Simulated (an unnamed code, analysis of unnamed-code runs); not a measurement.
# Charge state 0 of V_H in MgH2 (P4_2/mnm), part 2 of 2

Wanted: the geometry of V_H at charge 0 in MgH2 (P4_2/mnm), and the states that it brings. We take a cell of 72 host atoms with 1 H taken out.

unnamed code; plane-wave PAW DFT, PBEsol; relaxation and single points of a defect supercell.

So far: Starting point; Relaxing the atoms, PBEsol.

**3. Single point on the relaxed structure**

Level of this step: plane-wave PAW DFT, PBEsol; single point of a neutral defect supercell on the structure relaxed with PBEsol (unnamed code).

This run also reports how far each state near the gap is spread, and the spin density at the nuclei.

q0_M1.point/input.yaml

```yaml
crystal:
  checkpoint: "../q0_M1.relax_smeared.run"
  host: checkpoint
basis:
  ecutwfc: 420
  xc_grid: 2
hamiltonian:
  xc: pbesol
kpoints:
  mp_grid: { grid: [1, 1, 1] }
magnetization:
  spin_polarized: true
  initial_magnetization: 1
  spin_locking: { lock_magnetization: hard }
scf:
  occupations: { method: fermi_dirac, width: 0.01 }
  max_iter: 80
output:
  forces: true
  eigenvalues: true
  charged_corrections:
    epsilon: [4.16, 4.16, 4.21]
    static_epsilon: [11.89, 11.89, 8.5]
    defect_position: [0.402228, 0.597772, 0.5]
  eigenstates: { localisation: true }
  populations: true
  efg: {}
  band_densities: [{ bands: [v1, v1] }, { bands: [c1, c1] }]
  write_density: true
  write_potential: true
  volumetric_format: npy
  elf: true
checkpoint:
  read: "../q0_M1.relax_smeared.run"
  write: "../q0_M1.point.run"
  compress: false
  write_wavefunctions: false
  write_every: 100000
```

Started as:

```sh
$ dft run input.yaml --threads 4 --pin off --max-ram 7536MiB --backend cpu --events-out ev --progress --plain --runs-dir out
```

Numbers of over 12 decimals in the logs are rounded to 6 here.

The program printed:

```text
[...]
crystal.checkpoint: the structure is that of <dir>, a `relax` run, at its step 5: its result, under pbesol at a charge of 0 e; 71 atoms read, 0 with a starting moment; crystal.structure_sha256 for this input is
[...]
Crystal: 71 atoms, lattice volume = 723.489 Å³
Basis set: ecut = 420 eV, 14111 PW (Γ), exchange–correlation on 120×120×128 points (8 copies of the dense FFT grid, shifted against one another)
Bands: 215, of which v1, the nominal top of the filled ones, is band 144 counted from 1 (143 counted from 0)
Symmetry: 1 space group operations
[...]
k-points: 1
[...]
Starting moments: Σ|m| = 1 μB on 71 of 71 sites; this step starts from the density that it was given
[...]
SCF iter   1: F=—  HF=-46635.192926 eV  |F-HF|=—  |Δ(HF+E_count)|=         —  Δρ=3.89e-7 (↑3.57e-7 ↓3.89e-7)  dr2=3.76e-9  dr2_m=6.46e-11  M=1.000 μB ∫|m|=1.053 μB  β_m=0.30  ethr=4.15e-12  ⟨swp⟩=5.0  Hψ=1049  notcnv=0
[...]
SCF iter   2: F=-46635.192926 eV  HF=-46635.192926 eV  |F-HF|=1.24e-9  |Δ(HF+E_count)|=  9.09e-10  Δρ=2.86e-7 (↑2.63e-7 ↓2.86e-7)  dr2=2.14e-9  dr2_m=3.81e-11  M=1.000 μB ∫|m|=1.053 μB  ethr=1.31e-12  ⟨swp⟩=5.0  Hψ=1394  notcnv=0
SCF 1 converged in 2 iterations: F = -46635.192926 eV  dr2 = 2.14e-9
[...]
SCF converged after 2 iterations
Magnetization: 1.0000 μB (144.0000 up, 143.0000 down)
Absolute magnetization: 1.0527 μB (∫|ρ↑−ρ↓|, with the PAW one-centre terms)
[...]
Per-site moments (μB) at R_I (Å): [(0.000907151, 0.795348), (0.000463104, 0.794442), (0.0019271, 0.797460), [... 68 left out ...]
Free energy (F): -46635.192926 eV
[...]
Internal energy: -46635.192926 eV  (E = F + TS)
E sigma→0 (E₀):  -46635.192926 eV
Fermi energy:    4.795098 (↑ 5.320130, ↓ 3.462175) eV
[...]
--- Forces (eV/Å), atoms counted from 1 ---
  atom   1  Mg     0.00045478     0.00054705     0.00060577
  atom   2  Mg     0.00024677    -0.00020432     0.00022941
  [... 22 atoms left out ...]
  atom  25  Mg     0.00202834    -0.00222337    -0.00040474
  [... 1 atom left out ...]
  atom  27  H      0.00015769     0.00054717    -0.00057772
  atom  28  H     -0.00074923    -0.00021582    -0.00043971
  [... 3 atoms left out ...]
  atom  32  H     -0.00030530     0.00067405     0.00015362
  [... 1 atom left out ...]
  atom  34  H     -0.00051648     0.00058348     0.00025238
  [... 12 atoms left out ...]
  atom  47  H      0.00124994    -0.00143327     0.00016495
  [... 13 atoms left out ...]
  atom  61  Mg    -0.00100692     0.00106090     0.00188427
  [... 2 atoms left out ...]
  atom  64  H      0.00129742     0.00035795    -0.00038605
  [... 2 atoms left out ...]
  atom  67  Mg    -0.00068688     0.00035721    -0.00168636
  [... 2 atoms left out ...]
  atom  70  H      0.00068994     0.00040877     0.00094426
  [... 1 atom left out ...]
  max |Σ_I F_I| component: 6.78e-6 eV/Å
--- PAW observables at the nuclei: V_zz in 10²¹ V/m², potentials from the cell's mean, atoms counted from 1 ---
  [... 48 lines on atoms farther from the defect left out ...]
  atom  25  Mg V_zz =    -0.826887   η = 0.4802   by run symmetry: allowed
            electrostatic potential = -1096.939017 V   contact ρ = 7762.881554 e/Å³   contact ρ_s (e/Å³): all electrons +0.716897, valence +0.714559
  [... 2 lines on atoms farther from the defect left out ...]
  atom  27  H  V_zz =    -0.544810   η = 0.6097   by run symmetry: allowed
[...]
atom  28  H  V_zz =    -0.544833   η = 0.6094   by run symmetry: allowed
[...]
atom  32  H  V_zz =    -0.544893   η = 0.6098   by run symmetry: allowed
[...]
atom  34  H  V_zz =    -0.544777   η = 0.6102   by run symmetry: allowed
[...]
atom  47  H  V_zz =    -0.517411   η = 0.3824   by run symmetry: allowed
[...]
atom  61  Mg V_zz =    +0.875155   η = 0.1676   by run symmetry: allowed
[...]
atom  64  H  V_zz =    -0.537013   η = 0.6008   by run symmetry: allowed
[...]
atom  67  Mg V_zz =    +0.874043   η = 0.1683   by run symmetry: allowed
[...]
atom  70  H  V_zz =    -0.537024   η = 0.6004   by run symmetry: allowed
[...]
--- Band table (eV) ---
[...]
--- Löwdin populations: 71 sites ---
  site symbol       q [e]    m [muB]
     0     Mg      8.5655     0.0033
     1     Mg      8.5633     0.0003
  [... 22 atoms left out ...]
    24     Mg      8.6892     0.1489
  [... 1 atom left out ...]
    26      H      1.6735     0.0114
    27      H      1.6735     0.0114
  [... 3 atoms left out ...]
    31      H      1.6735     0.0114
  [... 1 atom left out ...]
    33      H      1.6735     0.0114
  [... 12 atoms left out ...]
    46      H      1.6699     0.0387
  [... 13 atoms left out ...]
    60     Mg      8.6910     0.1372
  [... 2 atoms left out ...]
    63      H      1.6733     0.0116
  [... 2 atoms left out ...]
    66     Mg      8.6912     0.1374
  [... 2 atoms left out ...]
    69      H      1.6733     0.0116
  [... 1 atom left out ...]
  spilling = 0.007807 (of n_electrons = 287.000000)
--- Band densities, each state counted as filled ---
  window                                       electrons  max residual (eV)  cut levels
  bands: [v1, v1]                    1.000000 + 1.000000             5.2e-5           0
  bands: [c1, c1]                    1.000000 + 1.000000             7.5e-6           0
```

Run time: 6.7 s. Hardware: 4 threads of Intel Xeon Platinum 8488C (Sapphire Rapids), shared host; peak memory 1.2 GiB; 24 s of CPU time.

From eigenstates.tsv, first k-point; energies on the run's zero. The participation number counts the atoms that a state is spread over, of 71; bands count from 0.

```tsv
spin	band	energy (eV)	occupation	participation	largest share on	share
down	137	1.560	1.00	17.6	H57	0.08
down	138	1.563	1.00	17.9	H12	0.12
down	139	1.564	1.00	17.5	H11	0.08
down	140	1.565	1.00	18.5	H29	0.12
down	141	1.566	1.00	17.2	H10	0.14
down	142	1.567	1.00	17.5	H6	0.11
down	143	5.341	0.00	16.6	Mg25	0.13
down	144	6.430	0.00	58.6	H47	0.02
down	145	6.975	0.00	52.9	Mg7	0.03
down	146	6.993	0.00	48.7	Mg19	0.04
down	147	7.004	0.00	37.1	Mg26	0.06
up	138	1.546	1.00	17.6	H39	0.11
up	139	1.549	1.00	19.4	H29	0.11
up	140	1.552	1.00	17.2	H10	0.10
up	141	1.553	1.00	19.7	H65	0.12
up	142	1.559	1.00	17.5	H6	0.09
up	143	4.249	1.00	12.0	Mg25	0.16
up	144	6.391	0.00	59.0	H9	0.02
up	145	6.963	0.00	54.1	Mg2	0.03
up	146	6.981	0.00	47.2	Mg61	0.05
up	147	6.985	0.00	49.5	Mg19	0.03
up	148	6.986	0.00	60.0	Mg60	0.04
```

Under PBEsol at the zone centre alone, the highest filled state is spin up, spread over 12 of 71 atoms, and the lowest empty one, 1.09 eV above it, is spin down, spread over 17 of 71 atoms.

Löwdin populations of the atoms near the centre, and their excess over far atoms of the same element, which can also hold differences between inequivalent host sites (the log counts sites from 0):

```tsv
atom	distance from the centre (Å)	electrons	excess
Mg25	1.91	8.689	0.124
Mg67	1.96	8.691	0.126
Mg61	1.97	8.691	0.125
H47	2.46	1.670	-0.007
H32	2.73	1.674	-0.004
H27	2.73	1.674	-0.004
H34	2.73	1.674	-0.004
H28	2.73	1.674	-0.004
```

The atoms' spheres hold 0.19 of the 1 μB, none over 0.02 μB.

Contact couplings A = (2/3) μ0 ge μB gN μN ρs / (2S h), for each element's most abundant magnetic isotope:

```tsv
atom	isotope	distance from the centre (Å)	contact spin density (e/Å³)	A (MHz)
H47	1H	2.46	0.0515	34.1
Mg67	25Mg	1.96	0.785	-31.8
Mg61	25Mg	1.97	0.783	-31.8
Mg25	25Mg	1.91	0.717	-29.1
H28	1H	2.73	0.0220	14.6
H34	1H	2.73	0.0220	14.6
H27	1H	2.73	0.0220	14.6
H32	1H	2.73	0.0220	14.5
H63	1H	4.48	0.0214	14.2
H10	1H	4.48	0.0214	14.2
```

Spin density in the ab plane at fractional z = 0.500, through the centre, with atoms of Mg and H within 0.45 Å of it.

Ten even steps from '_' (-0.001 e/Å³) to '@' (0.083 e/Å³), each cell a mean:
```
__________________________________________________
__________________________________________________
__________________________________________________
__________________________________________________
____________________..____________________________
____________..__..::::....________________________
________________--====--::..______________________
____________..--**####++==::..____________________
__________..::++##@@@@##++--..____________________
__________..::++##@@@@@@##==::______________....__
__________..::--++##@@%%**==..____________________
____________..::==++##**++::______________________
______________..::--==--::________________________
________________........______::..________________
____________________________..--::..______________
____________________________..::::..______________
______________________________....________________
__________________________________________________
__________________________________________________
__________________________________________________
__________________________________________________
____________________..______________________..____
__________________________________________________
__________________________________________________
```
Columns run along a (9.0 Å), rows up along b (9.0 Å). Atoms in or near the plane, at fractional coordinates: Mg at (0.25, 0.25), H at (0.40, 0.10), H at (0.10, 0.40), Mg at (0.25, 0.75), H at (0.10, 0.90), Mg at (0.75, 0.25), H at (0.90, 0.10), H at (0.60, 0.40), Mg at (0.75, 0.75), H at (0.90, 0.60), H at (0.60, 0.90).

Electrostatic potential energy in the ab plane at fractional z = 0.500, through the centre, with atoms of Mg and H within 0.45 Å of it. With pseudopotentials it is smooth inside the atoms' cores, unlike the true potential.

Ten even steps from '_' (-54 eV) to '@' (8 eV), each cell a mean:
```
@@@@@@@@@@@@@@@@@@@@@@@@@@@@@@@@@@@@@@@@@@@@@@@@@@
@@%%==**@@@@@@@@@@@@@@@@@@@@**--%%@@@@@@@@@@@@@@@@
@@%%--++@@@@@@@@@@@@@@@@@@@@**--%%@@@@@@@@@@@@@@@@
@@@@%%%%%%######%%@@@@@@@@@@@@%%%%%%####%%@@@@@@@@
@@@@@@@@##==..--##%%@@@@@@@@@@@@%%++::::++%%@@@@@@
@@@@@@%%**______++%%@@@@@@@@@@@@##--____--##@@@@@@
@@@@@@%%**..__..**%%@@@@@@@@@@@@%%==____==%%@@@@@@
@@@@@@@@%%**==**%%@@@@@@@@@@@@@@%%##++++##%%@@@@@@
@@@@@@@@@@%%%%%%@@@@@@@@@@@@@@@@@@%%%%%%@@%%**##@@
@@@@@@@@@@@@@@@@@@@@@@@@@@@@@@@@@@@@@@@@@@%%::==@@
@@@@@@@@@@@@@@@@@@@@@@@@@@@@@@@@@@@@@@@@@@@@##%%@@
@@@@@@@@@@@@@@@@@@@@@@@@@@@@@@@@@@@@@@@@@@@@@@@@@@
@@@@@@@@@@@@@@@@@@@@@@@@@@@@@@@@@@@@@@@@@@@@@@@@@@
@@%%==**@@@@@@@@@@@@@@@@@@@@++==%%@@@@@@@@@@@@@@@@
@@##--++@@@@@@@@@@@@@@@@@@@@++--%%@@@@@@@@@@@@@@@@
@@@@%%%%%%######%%@@@@@@@@@@@@%%%%%%####%%@@@@@@@@
@@@@@@@@##--..--##%%@@@@@@@@@@@@%%++::..++%%@@@@@@
@@@@@@%%**______++%%@@@@@@@@@@@@##--____::##@@@@@@
@@@@@@%%##..__..**%%@@@@@@@@@@@@%%==____==%%@@@@@@
@@@@@@@@%%**++**%%@@@@@@@@@@@@@@%%##++++##%%@@@@@@
@@@@@@@@@@%%%%%%@@##**%%@@@@@@@@@@%%%%%%%%%%**##@@
@@@@@@@@@@@@@@@@@@++..##@@@@@@@@@@@@@@@@@@%%::==@@
@@@@@@@@@@@@@@@@@@%%##%%@@@@@@@@@@@@@@@@@@@@##%%@@
@@@@@@@@@@@@@@@@@@@@@@@@@@@@@@@@@@@@@@@@@@@@@@@@@@
```
Columns run along a (9.0 Å; values clipped at the 3rd and 97th percentile), rows up along b (9.0 Å). Atoms in or near the plane, at fractional coordinates: Mg at (0.25, 0.25), H at (0.40, 0.10), H at (0.10, 0.40), Mg at (0.25, 0.75), H at (0.10, 0.90), Mg at (0.75, 0.25), H at (0.90, 0.10), H at (0.60, 0.40), Mg at (0.75, 0.75), H at (0.90, 0.60), H at (0.60, 0.90).

ELF of down spins in the ab plane at fractional z = 0.500, through the centre, with atoms of Mg and H within 0.45 Å of it. It is the smooth field of the valence electrons, not physical close to the nuclei.

Ten even steps from '_' (0.10 × 1e-1) to '@' (10.00 × 1e-1), each cell a mean:
```
++%%@@@@%%--______::::::--##@@@@@@**..____..::::::
%%@@@@@@@@**..________..++@@@@@@@@%%--__________::
%%@@@@@@@@==__________..++@@@@@@@@##..__________::
**@@@@@@++..____________--%%@@@@##::____________..
::**##++..::----________..++##**::..----::________
__....__..--::--::________......__--::::--________
________..------::________________------::__--==::
::________..--::____________________::::__==@@@@##
++..____________________________________++@@@@@@@@
**..__________________________________::%%@@@@@@@@
==......________________..::::..______..%%@@@@@@%%
::==++++--..__________::++##%%##==..____--##%%##++
++%%@@@@%%--__________--##@@@@@@@@++..____..::::::
%%@@@@@@@@**..________::##@@@@@@@@%%::__________::
%%@@@@@@@@==__________..**@@@@@@@@##..__________::
##@@@@@@++______________==%%@@@@##::____________..
::**##==__------__________==##**....----::________
__....__..--::--::__________....__--::::--________
________..------....==--..________::------__--==::
::________..::..::##@@%%++..________::::..==%%@@##
++..__________::##@@@@@@%%::____________==@@@@@@@@
**..__________++@@@@@@@@%%--__________::%%@@@@@@@@
==....________==@@@@@@@@**::....______..##@@@@@@@@
::==++++::____..++%%%%**----++**==..____--##%%%%++
```
Columns run along a (9.0 Å), rows up along b (9.0 Å). Atoms in or near the plane, at fractional coordinates: Mg at (0.25, 0.25), H at (0.40, 0.10), H at (0.10, 0.40), Mg at (0.25, 0.75), H at (0.10, 0.90), Mg at (0.75, 0.25), H at (0.90, 0.10), H at (0.60, 0.40), Mg at (0.75, 0.75), H at (0.90, 0.60), H at (0.60, 0.90).

From the caveats of place-levels on the PBEsol run of this state at the zone centre alone, each cut to its opening words:

- charge 0 (1 μB): its only k-point is the zone centre, where a defect's energies can be off by tenths of an eV or more
- charge 0 (1 μB): flagged: stability check not made

**4. Results**

```yaml
charge: 0
total_moment: 1.00 μB, locked in the input
energy_gained_in_the_first_finished_relaxation_of_this_state_as_set_up: 0.45 eV, from the randomly displaced start
largest_displacement_from_the_ideal_sites: 0.02 Å
atoms_nearest_to_the_centre: Mg 1.91, Mg 1.96, Mg 1.97, H 2.46, H 2.73, H 2.73, H 2.73, H 2.73, H 2.74, H 2.74, H 2.74, H 2.74 Å
highest_filled_state_at_the_first_k_point: spin up, spread over 12 of 71 atoms
lowest_empty_state_at_the_first_k_point: 1.09 eV above it, spin down, spread over 17 of 71 atoms
largest_contact_hyperfine_coupling: 34 MHz (1H, H47)
```

In words: At charge 0 the cell relaxes by 0.45 eV from its start (a figure that depends in part on that start) in its first finished relaxation; after the last one (PBEsol) atoms stand up to 0.02 Å from the ideal sites; at the first k-point the highest filled state is spread over 12 of 71 atoms and the lowest empty one lies 1.09 eV above it. place-levels (PBEsol) holds charge 0 at 1 μB. The energy fell by 0.447 eV from the randomly displaced start; against the sites as typed, H47 ends farthest off, by 0.02 Å, once the mean shift is taken out. What this leaves open: sampling at the zone centre alone can move energies of charged and open-shell states by tenths of an eV or more in cells of this size; the images are only 9.0 Å apart; PBEsol makes the gap too small and tends to spread out bound carriers.

[Logs are printed without paths, hosts, clocks, repeated set-up lines and the standing remarks that a program may print on its own settings, such as how far it seeks lower states.]

[Hosts, paths, dates, database ids (printed as entryN), source tags and the programs' standing remarks are cut or masked in the printed files.]

[A defect's name tells the site on which it was built; relaxed atoms can leave that site.]

[For some hosts the program warned that the k-mesh of the response run may be too coarse for force constants and the static dielectric constant; such warnings are not shown here.]
